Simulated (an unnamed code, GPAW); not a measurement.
**Accuracy in the optics of VSe2 (model structure)**

Aim: to see which settings the spectrum of VSe2 (model structure) depends on. The cell was made here by substitution or stacking, whether or not such a phase is known. The cell is first relaxed with the unnamed code.

Program: GPAW 26.7.0. Level of theory: DFT, RPBE, plane-wave PAW (GPAW data sets), scalar-relativistic, RPA, optical limit. Results are calculated unless marked as measured.

## 1. Starting point

The cell holds 3 atoms: 2 Se and 1 V. Its edges and angles: a = 3.379 Å, b = 3.379 Å, c = 30.067 Å, α = 90.0°, β = 90.0°, γ = 120.0°. All Ta replaced by V in a single layer of TaSe2. Vacuum lies along c. The height across the vacuum is the one that the program set for its solve, not the one typed.

## 2. Relaxation

Spectra hang on bond lengths, so the cell is first brought to its minimum.

This step: DFT, RPBE, plane-wave PAW, default files, scalar-relativistic, relaxation (unnamed code).

The input, input.yaml:

```yaml
crystal:
  lattice:
    - [3.3788704359, 0.0, 0.0]
    - [-1.6894352179, 2.9261876336, 0.0]
    - [0.0, 0.0, 19.25501811]
  atoms:
    - { symbol: Se, position: [0.0, 0.0, 0.58136971] }
    - { symbol: Se, position: [0.6666666667, 0.3333333333, 0.41863029] }
    - { symbol: V, position: [0.3333333333, 0.6666666667, 0.5], spin: 2.0 }
  periodic: [true, true, false]
magnetization:
  spin_polarized: true
kpoints:
  mp_grid: { grid: [8, 8, 1] }
scf:
  occupations: { method: fermi_dirac, width: 0.05 }
hamiltonian:
  xc: rpbe
output:
  forces: true
  stress: true
relax:
  f_tol: 0.02
  max_steps: 50
  cell: {}
```

Command:

```sh
$ dft run input.yaml --threads 1 --pin off --max-ram 4096MiB --backend cpu --events-out ev --progress --plain --runs-dir out
```

Numbers of over 12 decimals in the logs are rounded to 6 here.

The log of the run:

```text
[...]
cell:  # Å, volume = 299.8451 Å³
    - [3.393418, -2.8991881053792323e-11, 0]
    - [-1.696709, 2.938786, 0]
    - [0, 0, 30.067101]
  atoms:
    - { symbol: Se, position: [2.0797462131126232e-19, 1.0398731065640129e-19, 0.372584] }
    - { symbol: Se, position: [0.666667, 0.333333, 0.267818] }
    - { symbol: V, position: [0.333333, 0.666667, 0.320201] }
[key lines of the parts left out:]
SCF converged after 13 iterations
Magnetization: 0.7399 μB (22.8699 up, 22.1301 down)
Free energy (F): -13869.201518 eV
Fermi energy:    -4.913896 eV
P = ½ c Tr σ = 0.0307 N/m
```

Run time: 49 s. Hardware: 1 thread of Arm Neoverse V2, shared host; peak memory 0.61 GiB.

With the open boundary the program solves in a cell lengthened to 30.1 Å along the normal; volumes below are of that cell.

The steps of the relaxation:

| step | energy less that of the first step (eV) | largest force component (eV/Å) | volume (Å³) |
| --- | --- | --- | --- |
| 1 | 0.0000 | 0.1654 | 297.28 |
| 2 | -0.0022 | 0.0709 | 297.98 |
| 3 | -0.0029 | 0.0048 | 299.01 |
| 4 | -0.0030 | 0.0044 | 299.85 |
| 5* | -0.0031 | 0.0043 | 299.85 |

Relaxation steps marked * repeat the geometry before them on a plane-wave basis chosen anew for their cell, so energy and pressure can jump there.

Forces are held to the 12 operations that the run works with; a distortion that breaks them can't arise in this run.

| cell as run | before | after | change |
| --- | --- | --- | --- |
| a (Å) | 3.379 | 3.393 | +0.4 % |
| b (Å) | 3.379 | 3.393 | +0.4 % |

The relaxed structure:

```xyz
3
Lattice="3.3934 0.0000 0.0000 -1.6967 2.9388 0.0000 0.0000 0.0000 30.0671" Properties=species:S:1:pos:R:3
Se    0.0000    0.0000   11.2025
Se    1.6967    0.9796    8.0525
V     0.0000    1.9592    9.6275
```

The relaxation ends with a largest force component of 0.0043 eV/Å.

## 3. Ground state

The self-consistent density comes first; it also tells whether there is a gap, which decides the occupations and the need for a Drude term.

This step: DFT, RPBE, plane-wave PAW (GPAW data sets), scalar-relativistic, ground state (GPAW 26.7.0).

The cell differs from the one that the last finished run ended in (c 30.067 → 19.255 Å).

The input, gs.py:

```python
from ase import Atoms
from ase.dft.bandgap import bandgap
from gpaw import GPAW, PW, FermiDirac

atoms = Atoms(['Se', 'Se', 'V'],
              cell=[[3.393418192891, -0.000000000029, 0.000000000000],
                    [-1.696709096420, 2.938786360722, 0.000000000000],
                    [0.000000000000, 0.000000000000, 19.255018110000]],
              scaled_positions=[[0.000000000000, 0.000000000000, 0.581796731400],
                                [0.666666666667, 0.333333333333, 0.418203268600],
                                [0.333333333333, 0.666666666667, 0.500000000000]],
              pbc=[True, True, False])
atoms.set_initial_magnetic_moments([0.0, 0.0, 2.0])
atoms.calc = GPAW(mode=PW(400), xc='RPBE', kpts={'size': (8, 8, 1), 'gamma': True},
                  occupations=FermiDirac(0.05), maxiter=150, txt='gs.txt')
print('energy (eV)', atoms.get_potential_energy())
print('Fermi level (eV)', atoms.calc.get_fermi_level())
print('valence electrons', atoms.calc.get_number_of_electrons())
print('gap (eV)', bandgap(atoms.calc, output=None)[0])
print('direct gap (eV)', bandgap(atoms.calc, direct=True, output=None)[0])
print('moments', atoms.get_magnetic_moments().round(3).tolist())
atoms.calc.write('gs.gpw')
```

Command:

```sh
$ OMP_NUM_THREADS=1 python gs.py
```

The log of the run:

```text
__  _  _
 | _ |_)|_||  |
 |__||  | ||/\| - 26.7.0

Versions:
  Python: 3.12.14
  ASE:    3.29.0
  Numpy:  2.5.5
  Scipy:  1.18.1
  Libxc:  7.0.0

Input parameters:
  mode=PW(ecut=400.0),
  kpts=MonkhorstPack(size=(8, 8, 1), gamma=True),
  maxiter=150,
  occupations=Occupations(name='fermi-dirac', width=0.05, fixmagmom=False),
  xc=XC(name='RPBE')

Diagonalizing LCAO Hamiltonian
Converting LCAO to pw mode

       Se
[...]
|         18 |         3.395 |     0.000 |         3.409 |     0.000 |
|        ... |               |           |               |           |
|         20 |         5.220 |     0.000 |         5.309 |     0.000 |

No gap
No difference between direct/indirect transitions
vacuum-level: 3.772  # V

--- standard output ---
energy (eV) -16.468035
Fermi level (eV) -1.159611
valence electrons 25.0
gap (eV) 0.0
direct gap (eV) 0.0
moments [-0.054, -0.054, 0.813]
[key lines of the parts left out:]
Converged in 15 steps
Free energy:     -16.472460
dipole moment: (-6.118506, -10.870345, 0.000138)  # |e|*Ang
```

Read-outs, printed or worked out from the files:

```
energy       : -16.47 eV
Fermi energy : -1.160 eV
electrons    : 25
site moments : -0.054, -0.054, 0.813 μB
```

There are states at the Fermi level within the smearing, so the occupations stay smeared and the carriers get a Drude term.

## 4. Bands for the response

At the fixed density, many empty bands are solved on the mesh of the response, since the spectrum sums over them.

This step: DFT, RPBE, plane-wave PAW (GPAW data sets), scalar-relativistic, bands at fixed density (GPAW 26.7.0).

The input, nscf.py:

```python
from ase.dft.bandgap import bandgap
from gpaw import GPAW, FermiDirac

calc = GPAW('gs.gpw').fixed_density(kpts={'size': (30, 30, 1), 'gamma': True}, nbands=54, convergence={'bands': 48},
                                    occupations=FermiDirac(0.05), txt='nscf.txt')
print('gap (eV)', bandgap(calc, output=None)[0])
print('direct gap (eV)', bandgap(calc, direct=True, output=None)[0])
print('top band over the Fermi level (eV)', min(calc.get_eigenvalues(kpt=k)[47] for k in range(len(calc.get_ibz_k_points()))) - calc.get_fermi_level())
calc.write('full.gpw', mode='all')
```

Command:

```sh
$ OMP_NUM_THREADS=1 python nscf.py
```

The log of the run:

```text
Diagonalizing LCAO Hamiltonian
Converting LCAO to pw mode
convergence criteria:
- Maximum integral of absolute [eigenst]ate change: 4e-08 eV^2 / valence electron
maximum number of iterations: 150

SCF iterations
|iter     |      energy | eigst |  dens |  magmom |
|iter:   1||             | +3.41 |       |  +0.7511|
|iter:   2||             | +2.20 |       |  +0.7511|
|iter:   3||             | +1.44 |       |  +0.7511|
[...]
|iter:  15||             | -6.99 |       |  +0.7511|
|iter:  16||             | -7.36 |       |  +0.7511|
|iter:  17||             | -7.67c|       |  +0.7511|
SCF steps: 17
  __  _  _
 | _ |_)|_||  |
 |__||  | ||/\| - 26.7.0

Versions:
  Python: 3.12.14
  ASE:    3.29.0
  Numpy:  2.5.5
  Scipy:  1.18.1
  Libxc:  7.0.0

Input parameters:
  mode=PW(ecut=400.0),
  convergence={'bands': 48},
  gpts=array([16, 16, 90]),
  kpts=MonkhorstPack(size=(30, 30, 1), gamma=True),
  maxiter=150,
  nbands=54,
  occupations=Occupations(name='fermi-dirac', width=0.05, fixmagmom=False),
  parallel={},
  xc=XC(name='RPBE')

--- standard output ---
gap (eV) 0.0
direct gap (eV) 0.0
top band over the Fermi level (eV) 17.18559987169
```

## 5. Dielectric function, RPA

Transitions between filled and empty bands, summed over the zone, give the optical response, so mesh, band count and broadening shape it.

The induced potential is part of this response.

This step: DFT, RPBE, plane-wave PAW (GPAW data sets), scalar-relativistic, RPA, optical limit (GPAW 26.7.0).

The input, df.py:

```python
from gpaw.response.df import DielectricFunction

df = DielectricFunction('full.gpw', frequencies={'type': 'nonlinear', 'domega0': 0.03, 'omega2': 8},
                        ecut=30,
                        eta=0.05,
                        nbands=48,
                        truncation='2D',
                        rate=0.05,
                        txt='df.txt')
for direction in ['x', 'z']:
    df.get_polarizability(xc='RPA', direction=direction, filename=f'df_{direction}.csv')
```

Command:

```sh
$ OMP_NUM_THREADS=1 python df.py
```

The log of the run:

```text
Using integrator: PointIntegrator
NonLinearFrequencyDescriptor(from 0.000 to 87.150 eV, 528 points)
Nonperiodic BCs:  [False False  True]
Using integrator: PointIntegrator
NonLinearFrequencyDescriptor(from 0.000 to 87.150 eV, 528 points)
Nonperiodic BCs:  [False False  True]
Using integrator: PointIntegrator

Calculating chi0 body with:
    Ground state adapter containing:
    Number of spins: 2
    Number of kpoints: 900
    Number of irreducible kpoints: 91
    Number of completely occupied states: 10
    Number of partially occupied states: 15

[...]
Integral kind: spectral function wings

Calculating drude chi0 with:
    Number of frequency points:528
    Plasma frequency decay rate: 0.05 eV

    Ground state adapter containing:
    Number of spins: 2
    Number of kpoints: 900
    Number of irreducible kpoints: 91
    Number of completely occupied states: 10
    Number of partially occupied states: 15

Symmetries of q_c:
    Direct symmetries (Uq -> q): 6
    Indirect symmetries (TUq -> q): 6
In total 12 allowed symmetries.

91 groups of equivalent kpoints. 89.888889% reduction.

Integral kind: intraband
Plasma frequency:
[[1.66-0.j 0.  +0.j 0.  -0.j]
 [0.  +0.j 1.66-0.j 0.  +0.j]
 [0.  +0.j 0.  +0.j 0.01-0.j]]
```

The absorbance of the free sheet, E ∥ x has structure finer than the step of the table below, so its rows give means over 0.5 eV, whole bins alone (the curve runs from 0.305 to 17.2 eV). Peaks (eV: height): 1.31: 10.5, 3.55: 13.6, 4.29: 11.7, 9.96: 13.3, 12.67: 7.62.

Sum at mesh points, not converged in k. The absorbance of the free sheet, E ∥ x by photon energy; means over each step:

photon energy (eV), absorbance of the free sheet, E ∥ x (%) and a bar from the least value:
```
      1.0        7.6 #############
      1.5        7.7 ##############
      2.0        4.5 ###
      2.5        7.0 ###########
      3.0        8.8 #################
      3.5       12.4 ##############################
      4.0       11.0 #########################
      4.5       11.1 #########################
      5.0        9.1 ##################
      5.5        5.3 #####
      6.0        4.5 ###
      6.5        3.7 
      7.0        4.5 ###
      7.5        5.9 ########
      8.0        7.5 #############
      8.5        8.8 ##################
      9.0       10.5 #######################
      9.5       11.4 ##########################
     10.0       12.3 ##############################
     10.5        9.9 #####################
     11.0        8.0 ###############
     11.5        6.9 ###########
     12.0        6.5 ##########
     12.5        7.3 ############
     13.0        6.7 ##########
     13.5        6.2 #########
     14.0        5.8 #######
     14.5        5.2 #####
     15.0        5.2 #####
     15.5        5.0 ####
     16.0        4.9 ####
     16.5        5.2 #####
```

## 6. Carrier damping, 0.4 eV

The Drude term's damping is changed.

Edit df.py of step 5 so:

```diff
@@ -7,5 +7,5 @@
                         truncation='2D',
-                        rate=0.05,
+                        rate=0.4,
                         txt='df.txt')
-for direction in ['x', 'z']:
+for direction in ['x']:
     df.get_polarizability(xc='RPA', direction=direction, filename=f'df_{direction}.csv')
```

Command:

```sh
$ OMP_NUM_THREADS=1 python df.py
```

The log of the run:

```text
Using integrator: PointIntegrator
NonLinearFrequencyDescriptor(from 0.000 to 87.150 eV, 528 points)
Nonperiodic BCs:  [False False  True]
Using integrator: PointIntegrator
NonLinearFrequencyDescriptor(from 0.000 to 87.150 eV, 528 points)
Nonperiodic BCs:  [False False  True]
Using integrator: PointIntegrator

Calculating chi0 body with:
    Ground state adapter containing:
    Number of spins: 2
    Number of kpoints: 900
    Number of irreducible kpoints: 91
    Number of completely occupied states: 10
    Number of partially occupied states: 15

[...]
Integral kind: spectral function wings

Calculating drude chi0 with:
    Number of frequency points:528
    Plasma frequency decay rate: 0.4 eV

    Ground state adapter containing:
    Number of spins: 2
    Number of kpoints: 900
    Number of irreducible kpoints: 91
    Number of completely occupied states: 10
    Number of partially occupied states: 15

Symmetries of q_c:
    Direct symmetries (Uq -> q): 6
    Indirect symmetries (TUq -> q): 6
In total 12 allowed symmetries.

91 groups of equivalent kpoints. 89.888889% reduction.

Integral kind: intraband
Plasma frequency:
[[1.66-0.j 0.  +0.j 0.  -0.j]
 [0.  +0.j 1.66-0.j 0.  +0.j]
 [0.  +0.j 0.  +0.j 0.01-0.j]]
```

The runs together. Table of absorbance of the free sheet by photon energy; read off at these points:

| photon energy (eV) | base run (%) | carrier damping, 0.4 eV (%) |
| --- | --- | --- |
| 0.50 | 3.85 | - |
| 1.00 | 8.12 | - |
| 1.31 | 10.5 | 11.2 |
| 1.50 | 7.42 | 8.02 |
| 2.00 | 4.63 | 5.02 |
| 2.50 | 7.19 | 7.44 |
| 3.00 | 8.86 | 9.03 |
| 3.50 | 13.0 | 13.1 |
| 4.00 | 9.98 | 10.1 |
| 4.29 | 11.7 | 11.8 |
| 4.50 | 10.8 | 10.9 |
| 5.00 | 9.45 | 9.51 |
| 5.50 | 5.07 | 5.13 |
| 6.00 | 4.54 | 4.59 |
| 6.50 | 3.39 | 3.43 |
| 7.00 | 4.06 | 4.10 |
| 7.50 | 5.62 | 5.65 |
| 8.00 | 8.00 | 8.02 |
| 8.50 | 8.54 | 8.56 |
| 9.00 | 11.1 | 11.1 |
| 9.50 | 11.8 | 11.8 |
| 10.00 | 13.2 | 13.2 |
| 10.50 | 10.6 | 10.6 |
| 11.00 | 8.26 | 8.27 |
| 11.50 | 6.63 | 6.65 |
| 12.00 | 6.43 | 6.44 |
| 12.50 | 7.30 | 7.31 |
| 13.00 | 6.80 | 6.81 |
| 13.50 | 6.57 | 6.58 |
| 14.00 | 5.79 | 5.80 |
| 14.50 | 5.18 | 5.19 |
| 15.00 | 5.19 | 5.20 |
| 15.50 | 4.86 | 4.87 |
| 16.00 | 4.89 | 4.89 |
| 16.50 | 5.24 | 5.25 |
| 17.00 | 5.25 | 5.26 |

## 7. Tetrahedron sum

Another way to do the sum over the zone.

Edit df.py of step 6 so:

```diff
@@ -7,3 +7,4 @@
                         truncation='2D',
-                        rate=0.4,
+                        integrationmode='tetrahedron integration',
+                        rate=0.05,
                         txt='df.txt')
```

Command:

```sh
$ OMP_NUM_THREADS=1 python df.py
```

The log of the run:

```text
Using integrator: TetrahedronIntegrator
NonLinearFrequencyDescriptor(from 0.000 to 87.150 eV, 528 points)
Nonperiodic BCs:  [False False  True]
Using integrator: TetrahedronIntegrator
NonLinearFrequencyDescriptor(from 0.000 to 87.150 eV, 528 points)
Nonperiodic BCs:  [False False  True]
Using integrator: TetrahedronIntegrator

Calculating chi0 body with:
    Ground state adapter containing:
    Number of spins: 2
    Number of kpoints: 900
    Number of irreducible kpoints: 91
    Number of completely occupied states: 10
    Number of partially occupied states: 15

[...]
In total 12 allowed symmetries.

91 groups of equivalent kpoints. 89.888889% reduction.

Calculating drude chi0 with:
    Number of frequency points:528
    Plasma frequency decay rate: 0.05 eV

    Ground state adapter containing:
    Number of spins: 2
    Number of kpoints: 900
    Number of irreducible kpoints: 91
    Number of completely occupied states: 10
    Number of partially occupied states: 15

Symmetries of q_c:
    Direct symmetries (Uq -> q): 6
    Indirect symmetries (TUq -> q): 6
In total 12 allowed symmetries.

91 groups of equivalent kpoints. 89.888889% reduction.

Plasma frequency:
[[1.68+0.j 0.  -0.j 0.  -0.j]
 [0.  -0.j 1.68-0.j 0.  +0.j]
 [0.  +0.j 0.  +0.j 0.  +0.j]]
```

The tetrahedron sum gives smoother curves; where it departs from the point sum, at least one of the two isn't converged on this mesh.

The absorbance of the free sheet has structure finer than the step of the table below, so its rows give means over 0.5 eV, whole bins alone (the curve runs from 0.305 to 17.2 eV). Peaks (eV: height): base run 1.31: 10.5, 3.55: 13.6, 4.29: 11.7, 9.96: 13.3, 12.67: 7.62; tetrahedron sum 1.31: 10.5, 3.85: 13.8, 10.03: 13.1.

The runs together. Table of absorbance of the free sheet by photon energy; means over each step:

| photon energy (eV) | base run (%) | tetrahedron sum (%) |
| --- | --- | --- |
| 1.0 | 7.63 | 7.76 |
| 1.5 | 7.73 | 7.69 |
| 2.0 | 4.55 | 4.79 |
| 2.5 | 6.97 | 6.83 |
| 3.0 | 8.79 | 8.82 |
| 3.5 | 12.4 | 12.4 |
| 4.0 | 11.0 | 11.6 |
| 4.5 | 11.1 | 11.2 |
| 5.0 | 9.07 | 9.37 |
| 5.5 | 5.27 | 5.28 |
| 6.0 | 4.53 | 4.57 |
| 6.5 | 3.71 | 3.49 |
| 7.0 | 4.52 | 4.35 |
| 7.5 | 5.94 | 5.93 |
| 8.0 | 7.55 | 7.12 |
| 8.5 | 8.82 | 8.67 |
| 9.0 | 10.5 | 10.3 |
| 9.5 | 11.4 | 11.4 |
| 10.0 | 12.3 | 12.3 |
| 10.5 | 9.87 | 9.90 |
| 11.0 | 8.04 | 8.20 |
| 11.5 | 6.91 | 6.97 |
| 12.0 | 6.51 | 6.50 |
| 12.5 | 7.30 | 7.26 |
| 13.0 | 6.71 | 6.76 |
| 13.5 | 6.21 | 6.15 |
| 14.0 | 5.82 | 5.76 |
| 14.5 | 5.17 | 5.16 |
| 15.0 | 5.21 | 5.25 |
| 15.5 | 4.98 | 5.03 |
| 16.0 | 4.92 | 4.88 |
| 16.5 | 5.24 | 5.30 |

## 8. A changed input

In this try the input is made faulty on purpose, to show what that does.

The input, df.py:

```python
from gpaw.response.df import DielectricFunction

df = DielectricFunction('full.gpw', frequencies={'type': 'nonlinear', 'domega0': 0.03, 'omega2': 8},
                        ecut=30,
                        eta=0.05,
                        nbands=48,
                        rate=0.05,
                        txt='df.txt')
for direction in ['z']:
    df.get_dielectric_function(xc='RPA', direction=direction, filename=f'df_{direction}.csv')
```

Command:

```sh
$ OMP_NUM_THREADS=1 python df.py
```

The log of the run:

```text
Using integrator: PointIntegrator
NonLinearFrequencyDescriptor(from 0.000 to 87.150 eV, 528 points)
Nonperiodic BCs:  [False False  True]
Using integrator: PointIntegrator
NonLinearFrequencyDescriptor(from 0.000 to 87.150 eV, 528 points)
Nonperiodic BCs:  [False False  True]
Using integrator: PointIntegrator

Calculating chi0 body with:
    Ground state adapter containing:
    Number of spins: 2
    Number of kpoints: 900
    Number of irreducible kpoints: 91
    Number of completely occupied states: 10
    Number of partially occupied states: 15

    Linear response parametrization:
    q_c: [0.0, 0.0, 0.0]
    Number of frequency points: 528
    Planewave cutoff: 30.0
    Number of bands: 48
    Number of planewaves: 83
    Broadening (eta): 0.05

Integrating chi0 body.

Symmetries of q_c:
    Direct symmetries (Uq -> q): 6
    Indirect symmetries (TUq -> q): 6
In total 12 allowed symmetries.

91 groups of equivalent kpoints. 89.888889% reduction.

Integral kind: spectral function

Calculating chi0 optical extensions with:
    Ground state adapter containing:
    Number of spins: 2
    Number of kpoints: 900
    Number of irreducible kpoints: 91
    Number of completely occupied states: 10
    Number of partially occupied states: 15

    Linear response parametrization:
    Number of frequency points: 528
    Planewave cutoff: 30.0
    Number of bands: 48
    Number of planewaves: 83
    Broadening (eta): 0.05
Integrating chi0 head and wings.

Symmetries of q_c:
    Direct symmetries (Uq -> q): 6
    Indirect symmetries (TUq -> q): 6
In total 12 allowed symmetries.

91 groups of equivalent kpoints. 89.888889% reduction.

Integral kind: spectral function wings

Calculating drude chi0 with:
    Number of frequency points:528
    Plasma frequency decay rate: 0.05 eV

    Ground state adapter containing:
    Number of spins: 2
    Number of kpoints: 900
    Number of irreducible kpoints: 91
    Number of completely occupied states: 10
    Number of partially occupied states: 15

Symmetries of q_c:
    Direct symmetries (Uq -> q): 6
    Indirect symmetries (TUq -> q): 6
In total 12 allowed symmetries.

91 groups of equivalent kpoints. 89.888889% reduction.

Integral kind: intraband
Plasma frequency:
[[1.66-0.j 0.  +0.j 0.  -0.j]
 [0.  +0.j 1.66-0.j 0.  +0.j]
 [0.  +0.j 0.  +0.j 0.01-0.j]]
```

The run finished. A setting was moved off its sound value on purpose, so it serves as a test and not as the result.

The fault put into the input: no Coulomb truncation for a sheet.

The base run's input doesn't have this fault.

(Continued in part 2 of 2.)

[Machine, clock and banner lines and Python warnings are left out of the logs.]

[Logs are printed without paths, hosts, clocks, repeated set-up lines and the standing remarks that a program may print on its own settings, such as how far it seeks lower states.]

[Hosts, paths, dates, database ids (printed as entryN), source tags and the programs' standing remarks are cut or masked in the printed files.]
